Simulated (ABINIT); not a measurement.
Planning a run of ABINIT 10.8.3 on Li3OBr (Pm-3m). The input:

```
acell 3*1.0 Angstrom
rprim 
  3.948643000000 0.000000000000 0.000000000000
  0.000000000000 3.948643000000 0.000000000000
  0.000000000000 0.000000000000 3.948643000000
ntypat 3
znucl 3 35 8
natom 5
typat 1 1 1 2 3
xred 
  0.500000000000 0.000000000000 0.000000000000
  0.000000000000 0.000000000000 0.500000000000
  0.000000000000 0.500000000000 0.000000000000
  0.500000000000 0.500000000000 0.500000000000
  0.000000000000 0.000000000000 0.000000000000
pp_dirpath "pseudos"
pseudos "Li.upf, Br.upf, O.upf"
ecut 36
nspinor 2
ngkpt 4 4 4
nshiftk 1
shiftk 0 0 0
kptopt 1
chksymbreak 0
nband 34
occopt 1
tolvrs 1e-10
nstep 60
prtwf 0
optforces 0
optstress 0
indata_prefix "in"
outdata_prefix "out"
tmpdata_prefix "tmp"
```

```sh
OMP_NUM_THREADS=1 mpirun -n 4 abinit run.abi > log
```

**Question.** How long will it take on 4 MPI ranks of AMD EPYC 9R14 (Zen 4), shared host, and how much memory?

It took 38 s; on shared hardware allow 19 s to 77 s. Peak host memory was 0.42 GiB.

[Paths, hosts, dates, memory and timing lines, banners, echoed tables and standing remarks are left out of the program output.]

[Logs are printed without paths, hosts, clocks, repeated set-up lines and the standing remarks that a program may print on its own settings, such as how far it seeks lower states.]

[Runs of the session that timed out or met a known fault of the program may be left out.]

[Hosts, paths, dates, database ids (printed as entryN), source tags and the programs' standing remarks are cut or masked in the printed files.]

[G0W0 gaps are taken among the corrected bands and points alone; a level outside them can change the order at an edge.]

[Where the unnamed code stands beside ABINIT at settings called matched, ABINIT's density can come from a denser mesh and the files from another edition; pairs whose starting gaps differed by over 0.03 eV were left out, so agreement reads better than it is.]
